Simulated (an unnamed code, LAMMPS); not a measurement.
**glassy 44SiO2-56MgO (mol %) (83 atoms): close-ups with forces and charges**

Density of this cell: 2.68 g/cm³. The cell holds 83 atoms: 15 Si, 19 Mg and 49 O. Its edges and angles: a = 10.102 Å, b = 10.102 Å, c = 10.102 Å, α = 90.0°, β = 90.0°, γ = 90.0°. 83 atoms (15 Si, 19 Mg, 49 O) placed at random at 2.56 g/cm³, melted at 4000 K for 10 ps at fixed volume with the Morse and Coulomb pair potential with partial charges (Pedone, Malavasi, Menziani, Cormack and Segre, J. Phys. Chem. B 110, 11780 (2006)). Quenched from 4000 K to 300 K at 30 K/ps and fixed volume, held 10 ps at zero pressure.

Method: Kohn-Sham DFT, PBE, PAW (set soft_2), plane waves (unnamed code; cutoff 420 eV, Γ point, fermi-dirac smearing of 0.025 eV), at the geometry as built.

The whole cell was solved; only parts of it are printed.

Local excerpt of 48 atoms (numbers count through the whole input) about Mg21, which has 5 bonded neighbours where the commonest count for Mg is 4; x, y, z are measured from there.

```
atom      x      y      z  distance (Å)  bonds  Löwdin charge (e)     Fx     Fy  Fz (eV/Å)
Mg21   0.00   0.00   0.00          0.00      5               1.61  -0.15  -0.14      -0.29
 O81   0.72   0.28   1.85          2.00      3              -1.07  -0.04   0.54       0.48
 O59   1.54  -1.08  -0.82          2.05      3              -1.06  -1.23  -0.86       2.79
 O44  -1.55   1.27   0.48          2.06      3              -1.05   2.32   0.91       0.02
 O41  -1.28  -1.38  -1.01          2.13      3              -1.04  -0.32   0.55       0.34
 O75   1.00   2.17  -0.61          2.46      4              -1.09  -3.03  -0.69      -0.99
Mg28  -0.41   3.01   0.65          3.11      4               1.63  -0.56  -0.23      -0.29
Si13  -0.40   0.16   3.08          3.11      4               1.61   2.78  -1.58      -2.60
 O56  -1.06  -1.28   2.65          3.13      2              -0.83  -1.05   0.28       0.36
 Si3   2.27  -0.60  -2.11          3.16      4               1.60   1.30  -1.44      -0.59
 O39   1.57   0.55  -2.84          3.29      3              -1.04  -1.82   2.54      -2.14
Mg30   1.43  -2.97  -0.19          3.30      4               1.65  -0.22   0.55       0.66
 Si2  -3.07   1.33   0.12          3.35      4               1.60   0.54   2.46      -3.11
 Si8  -0.82  -2.51  -2.12          3.39      4               1.59  -1.30  -2.48       4.75
Mg19   0.34   2.28  -2.52          3.42      5               1.58  -0.04  -0.47       0.34
 Si7   2.49   2.47  -0.19          3.52      4               1.64   0.03   1.17       0.67
 O45   3.30   1.28   0.41          3.56      3              -1.08   1.35  -3.02       2.31
 O54   0.41  -3.24   1.60          3.64      3              -0.89  -0.28   0.04       0.04
Mg29   2.66   0.72   2.42          3.66      4               1.61  -0.32  -0.10      -0.39
Mg31  -3.28  -1.84  -0.17          3.77      4               1.62   1.84  -0.45      -0.11
 Si4  -1.22  -2.81   2.21          3.78      4               1.70   4.72   0.07       0.73
 O38  -3.70   0.04   0.76          3.78      4              -1.08  -2.43  -3.23       1.47
 O50  -1.41   1.34  -3.29          3.82      3              -1.03   5.86   1.69      -1.27
 O66   0.39  -3.45  -1.63          3.83      2              -1.05   0.71  -0.17      -0.64
 O61  -3.30   1.25  -1.53          3.85      2              -0.83  -0.75   0.63       1.59
 O71  -1.60   1.11   3.37          3.89      3              -1.06  -2.63   1.93       0.50
 O48  -2.39  -3.12   1.29          4.14      3              -1.03  -2.83   0.02      -2.96
 O82   0.17   3.39   2.43          4.17      2              -1.03  -4.32  -0.51      -0.06
 O49   3.81  -0.46  -1.78          4.23      3              -1.07   2.45  -0.03      -0.03
Si10  -2.82   0.90  -3.04          4.24      4               1.68  -4.59  -3.89       1.38
 O79   2.30   3.47   1.06          4.30      2              -0.87   0.39   1.75       1.14
 O47  -0.81  -2.17  -3.63          4.31      3              -1.06  -0.19   1.07      -4.00
Mg17   4.37  -0.29   0.19          4.38      4               1.61  -0.04  -0.84      -0.79
 O70   2.32  -1.81  -3.35          4.46      3              -0.89  -0.20  -0.85      -0.16
 O74   0.41   0.16   4.46          4.48      3              -1.06   1.81  -0.18       2.37
Mg34  -3.44   0.52   2.84          4.49      4               1.63   0.30  -1.30       0.61
 O53   2.90  -3.27   1.35          4.57      3              -0.86  -3.33  -0.53      -0.43
 O55  -2.11  -3.67  -1.93          4.65      2              -0.88  -0.46  -0.14      -0.06
 O60  -1.72   4.38  -0.22          4.71      3              -1.08   0.46  -0.79       4.16
 O67  -3.41  -0.72  -3.20          4.73      3              -1.10   0.34   0.33       0.24
 O80  -3.87   2.64   0.68          4.74      3              -1.08  -0.63   0.99      -0.09
Si12   1.78  -3.54   2.65          4.76      4               1.71  -1.65   1.75      -3.37
 Si1   1.66   3.60   2.64          4.76      4               1.64   2.80  -2.16      -1.97
 O73   3.35   3.14  -1.35          4.78      3              -1.06   1.77   2.00      -2.20
 O37   2.42   2.43   3.44          4.86      3              -1.04   0.51  -0.96       0.88
 O62  -0.74   4.14  -2.50          4.89      3              -1.05   3.05  -1.87      -2.14
 O42   1.67  -2.60   3.83          4.92      2              -0.97  -0.32   2.33       2.66
 O57   3.85  -0.77   2.98          4.93      2              -1.03  -1.29   2.18      -1.55
```

The column of bonds counts only the pairs O-Mg within 2.48 Å, O-Si within 2.12 Å; other neighbours, such as metal atoms beside each other in a compound, aren't counted, and periodic images can show an atom twice.

A closer look about O50, which bears the longest force: 34 atoms, nearest first, numbered in the order of the input, with positions taken from that point.

```csv
atom,x,y,z,distance (Å),bonds,Löwdin charge (e),Fx,Fy,Fz (eV/Å)
O50,0.00,0.00,0.00,0.00,3,-1.03,5.86,1.69,-1.27
Si10,-1.41,-0.44,0.25,1.50,4,1.68,-4.59,-3.89,1.38
Mg27,0.29,0.89,-1.85,2.07,3,1.62,-0.52,-0.09,-0.33
Mg19,1.74,0.95,0.77,2.13,5,1.58,-0.04,-0.47,0.34
O77,-2.27,0.24,-0.90,2.46,2,-0.85,-0.29,1.43,-1.32
O61,-1.90,-0.09,1.76,2.59,2,-0.83,-0.75,0.63,1.59
O67,-2.00,-2.06,0.09,2.87,3,-1.10,0.34,0.33,0.24
O62,0.67,2.80,0.79,2.99,3,-1.05,3.05,-1.87,-2.14
O39,2.97,-0.78,0.45,3.11,3,-1.04,-1.82,2.54,-2.14
O74,1.82,-1.17,-2.36,3.20,3,-1.06,1.81,-0.18,2.37
O83,2.87,1.71,-0.72,3.42,4,-1.39,-1.18,0.10,0.39
O69,0.18,2.91,-1.84,3.45,3,-1.06,1.31,-2.42,0.73
O71,-0.19,-0.23,-3.45,3.46,3,-1.06,-2.63,1.93,0.50
O41,0.13,-2.71,2.28,3.55,3,-1.04,-0.32,0.55,0.34
O47,0.59,-3.51,-0.34,3.57,3,-1.06,-0.19,1.07,-4.00
O75,2.40,0.83,2.68,3.69,4,-1.09,-3.03,-0.69,-0.99
O35,-2.00,2.89,1.19,3.71,3,-1.10,-2.08,-0.13,-0.65
Mg24,3.43,-0.02,-1.50,3.74,5,1.58,0.35,0.20,0.24
O44,-0.14,-0.07,3.77,3.77,3,-1.05,2.32,0.91,0.02
Si9,-0.51,3.40,1.57,3.78,4,1.64,-1.39,3.23,-0.70
Si2,-1.67,-0.01,3.41,3.80,4,1.60,0.54,2.46,-3.11
Mg21,1.41,-1.34,3.29,3.82,5,1.61,-0.15,-0.14,-0.29
Mg25,1.75,3.38,-0.83,3.90,4,1.62,0.30,0.29,0.66
Mg33,-1.41,-3.46,-1.19,3.92,4,1.62,0.62,0.18,0.07
Mg32,2.15,-3.08,-1.42,4.02,4,1.64,0.20,0.56,-0.86
Si13,1.01,-1.17,-3.73,4.04,4,1.61,2.78,-1.58,-2.60
Si8,0.59,-3.85,1.16,4.06,4,1.59,-1.30,-2.48,4.75
Si14,-3.63,0.63,-1.75,4.08,4,1.62,-0.39,-0.54,1.35
Si3,3.68,-1.94,1.18,4.32,4,1.60,1.30,-1.44,-0.59
O60,-0.31,3.04,3.07,4.33,3,-1.08,0.46,-0.79,4.16
Mg28,1.00,1.68,3.93,4.39,4,1.63,-0.56,-0.23,-0.29
O65,-2.53,-2.47,-2.65,4.42,3,-1.04,1.63,0.36,0.14
Mg26,-3.98,-2.11,-0.29,4.51,4,1.63,0.10,0.78,0.35
O59,2.95,-2.41,2.47,4.54,3,-1.06,-1.23,-0.86,2.79
```

The column of bonds counts only the pairs O-Mg within 2.48 Å, O-Si within 2.12 Å; other neighbours, such as metal atoms beside each other in a compound, aren't counted, and periodic images can show an atom twice.

Local excerpt of 22 atoms (numbers count through the whole input) about O83, whose charge lies farthest from its element's mean; x, y, z are measured from there.

| atom | x | y | z | distance (Å) | bonds | Löwdin charge (e) | Fx | Fy | Fz (eV/Å) |
| --- | --- | --- | --- | --- | --- | --- | --- | --- | --- |
| O83 | 0.00 | 0.00 | 0.00 | 0.00 | 4 | -1.39 | -1.18 | 0.10 | 0.39 |
| Mg20 | 1.55 | 0.99 | 0.71 | 1.97 | 5 | 1.60 | -0.03 | -0.45 | -0.21 |
| Mg24 | 0.55 | -1.73 | -0.78 | 1.98 | 5 | 1.58 | 0.35 | 0.20 | 0.24 |
| Mg25 | -1.12 | 1.67 | -0.11 | 2.01 | 4 | 1.62 | 0.30 | 0.29 | 0.66 |
| Mg19 | -1.13 | -0.76 | 1.49 | 2.02 | 5 | 1.58 | -0.04 | -0.47 | 0.34 |
| O39 | 0.10 | -2.49 | 1.17 | 2.76 | 3 | -1.04 | -1.82 | 2.54 | -2.14 |
| O72 | 0.57 | 2.74 | -0.15 | 2.80 | 3 | -1.02 | -3.23 | -2.91 | -0.96 |
| O62 | -2.21 | 1.09 | 1.51 | 2.89 | 3 | -1.05 | 3.05 | -1.87 | -2.14 |
| O37 | 0.96 | -0.62 | -2.66 | 2.89 | 3 | -1.04 | 0.51 | -0.96 | 0.88 |
| Mg27 | -2.58 | -0.82 | -1.12 | 2.93 | 3 | 1.62 | -0.52 | -0.09 | -0.33 |
| O69 | -2.69 | 1.21 | -1.12 | 3.16 | 3 | -1.06 | 1.31 | -2.42 | 0.73 |
| O73 | 1.88 | 0.10 | 2.66 | 3.26 | 3 | -1.06 | 1.77 | 2.00 | -2.20 |
| O46 | 3.21 | 0.42 | -0.48 | 3.27 | 3 | -1.06 | -0.56 | 0.71 | 0.44 |
| O50 | -2.87 | -1.71 | 0.72 | 3.42 | 3 | -1.03 | 5.86 | 1.69 | -1.27 |
| O63 | 2.55 | -2.28 | -0.60 | 3.48 | 3 | -1.06 | -0.62 | 0.87 | -0.25 |
| O74 | -1.05 | -2.88 | -1.64 | 3.48 | 3 | -1.06 | 1.81 | -0.18 | 2.37 |
| Si1 | 0.19 | 0.55 | -3.45 | 3.50 | 4 | 1.64 | 2.80 | -2.16 | -1.97 |
| O75 | -0.47 | -0.88 | 3.40 | 3.54 | 4 | -1.09 | -3.03 | -0.69 | -0.99 |
| O36 | 0.52 | 2.04 | -3.05 | 3.71 | 2 | -0.81 | 1.23 | -0.99 | 1.63 |
| Si14 | 3.60 | -1.08 | -1.03 | 3.90 | 4 | 1.62 | -0.39 | -0.54 | 1.35 |
| O82 | -1.29 | 0.34 | -3.67 | 3.90 | 2 | -1.03 | -4.32 | -0.51 | -0.06 |
| Si7 | 1.03 | -0.57 | 3.82 | 4.00 | 4 | 1.64 | 0.03 | 1.17 | 0.67 |

The column of bonds counts only the pairs O-Mg within 2.48 Å, O-Si within 2.12 Å; other neighbours, such as metal atoms beside each other in a compound, aren't counted, and periodic images can show an atom twice.

Local excerpt of 35 atoms (numbers count through the whole input) about O40, picked at random; x, y, z are measured from there.

```
atom      x      y      z  distance (Å)  bonds  Löwdin charge (e)     Fx     Fy  Fz (eV/Å)
 O40   0.00   0.00   0.00          0.00      3              -1.09  -0.98  -0.96      -1.99
Si11   0.90   0.64   1.16          1.60      4               1.65  -0.49   2.19      -2.27
Mg18  -1.49  -1.04  -0.78          1.98      4               1.62  -0.34  -1.00       0.79
Mg16   0.12   0.56  -2.01          2.09      4               1.61   1.22   0.22       0.21
 O52  -0.04   1.48   2.15          2.61      3              -1.07  -1.03   0.35       1.47
 O68   1.89   1.79   0.38          2.63      2              -0.83  -0.54  -1.15       2.37
 O69   1.89  -0.32   1.87          2.67      3              -1.06   1.31  -2.42       0.73
 O58  -1.91   0.58  -2.30          3.04      4              -1.06   0.57  -1.40       0.48
 O48   0.73   2.41  -1.81          3.10      3              -1.03  -2.83   0.02      -2.96
 O51  -1.51  -2.72   0.39          3.14      3              -1.08  -0.43   1.48      -0.71
 O80  -0.76  -1.94  -2.42          3.19      3              -1.08  -0.63   0.99      -0.09
 O43  -2.09   2.51  -0.37          3.29      2              -0.83   1.07  -1.95       0.32
 Si4   1.90   2.72  -0.89          3.44      4               1.70   4.72   0.07       0.73
 O82   3.29  -1.18  -0.68          3.56      2              -1.03  -4.32  -0.51      -0.06
 O46  -2.31  -1.11   2.51          3.59      3              -1.06  -0.56   0.71       0.44
Mg27   2.00  -2.35   1.86          3.60      3               1.62  -0.52  -0.09      -0.33
 O60   1.39  -0.19  -3.32          3.61      3              -1.08   0.46  -0.79       4.16
Mg23  -1.34   0.46   3.42          3.70      4               1.61   1.28   0.35      -1.12
Si15  -2.52   2.03  -1.87          3.74      4               1.68   1.66   1.27       0.41
Si14  -1.92  -2.61   1.96          3.79      4               1.62  -0.39  -0.54       1.35
 O71   1.51  -3.47   0.26          3.79      3              -1.06  -2.63   1.93       0.50
Mg28   2.71  -1.56  -2.46          3.98      4               1.63  -0.56  -0.23      -0.29
Mg34  -0.33  -4.05  -0.26          4.07      4               1.63   0.30  -1.30       0.61
 O77  -0.56  -2.99   2.81          4.14      2              -0.85  -0.29   1.43      -1.32
Mg33   0.30   3.40   2.52          4.25      4               1.62   0.62   0.18       0.07
 Si5  -2.22   3.75   0.65          4.41      4               1.63  -1.17  -1.03       0.08
 Si2   0.04  -3.25  -2.98          4.41      4               1.60   0.54   2.46      -3.11
Mg22  -1.74  -0.81  -4.01          4.44      4               1.61  -0.31  -0.80       1.01
 O54   3.52   2.29  -1.51          4.46      3              -0.89  -0.28   0.04       0.04
Mg25   3.46   0.14   2.88          4.50      4               1.62   0.30   0.29       0.66
 O44   1.56  -3.31  -2.63          4.50      3              -1.05   2.32   0.91       0.02
 O65  -0.83   4.39   1.06          4.59      3              -1.04   1.63   0.36       0.14
 O76  -2.84   3.10   2.11          4.70      3              -0.87   0.52   0.28       0.13
 O64  -2.02   3.10  -2.93          4.73      3              -1.06   0.67   1.66      -1.10
 O56   2.05   4.25  -0.45          4.74      2              -0.83  -1.05   0.28       0.36
```

The column of bonds counts only the pairs O-Mg within 2.48 Å, O-Si within 2.12 Å; other neighbours, such as metal atoms beside each other in a compound, aren't counted, and periodic images can show an atom twice.

Neighbours are counted within 2.48 Å (O-Mg), 2.12 Å (O-Si).

Length of the force by element and coordination:

```csv
element,coordination,atoms,mean length of the force (eV/Å),spread,least,most
Mg,all,19,0.952,0.437,0.358,1.89
Mg,3,1,0.620,0,0.620,0.620
Mg,4,14,1.11,0.400,0.513,1.89
Mg,5,4,0.479,0.0805,0.358,0.583
O,all,49,2.42,1.33,0.283,6.23
O,2,12,2.22,1.04,0.483,4.35
O,3,33,2.47,1.42,0.283,6.23
O,4,4,2.60,1.25,1.24,4.30
Si,all,15,3.50,1.45,1.35,6.17
```

Löwdin charges by element and coordination (they lack the spilled electrons, 0.067 e an atom on average):

| element | coordination | atoms | mean charge (e) | spread | least | most |
| --- | --- | --- | --- | --- | --- | --- |
| Mg | all | 19 | 1.62 | 0.0167 | 1.58 | 1.65 |
| Mg | 3 | 1 | 1.62 | 0 | 1.62 | 1.62 |
| Mg | 4 | 14 | 1.62 | 0.0123 | 1.61 | 1.65 |
| Mg | 5 | 4 | 1.59 | 0.0127 | 1.58 | 1.61 |
| O | all | 49 | -1.01 | 0.107 | -1.39 | -0.805 |
| O | 2 | 12 | -0.899 | 0.0883 | -1.05 | -0.805 |
| O | 3 | 33 | -1.04 | 0.0624 | -1.10 | -0.865 |
| O | 4 | 4 | -1.16 | 0.137 | -1.39 | -1.06 |
| Si | all | 15 | 1.64 | 0.0352 | 1.59 | 1.71 |

The quench rate of 30 K/ps is many orders above laboratory rates, so the cell is likely richer in defects and strain than a real sample. The force components of 1.6 eV/Å r.m.s. hold both thermal displacement and the mismatch between the potential that made the cell and DFT. The network of bonds at the start is that of the classical potential that made the cell, and needn't be the one that DFT or experiment would give. Only the Γ point is sampled, in a cell whose shortest periodic width is 10 Å. The Löwdin charges lack the electrons that the projection spills, 0.067 e an atom on average.

The run (unnamed code, SCF and DOS, PBE, Mg19Si15O49, 83 atoms, k-mesh 1×1×1, cutoff 420 eV) took 14 s on 4 threads of Intel Xeon Platinum 8488C (Sapphire Rapids), shared host.

[Logs are printed without paths, hosts, clocks, repeated set-up lines and the standing remarks that a program may print on its own settings, such as how far it seeks lower states.]

[Hosts, paths, dates, database ids (printed as entryN), source tags and the programs' standing remarks are cut or masked in the printed files.]
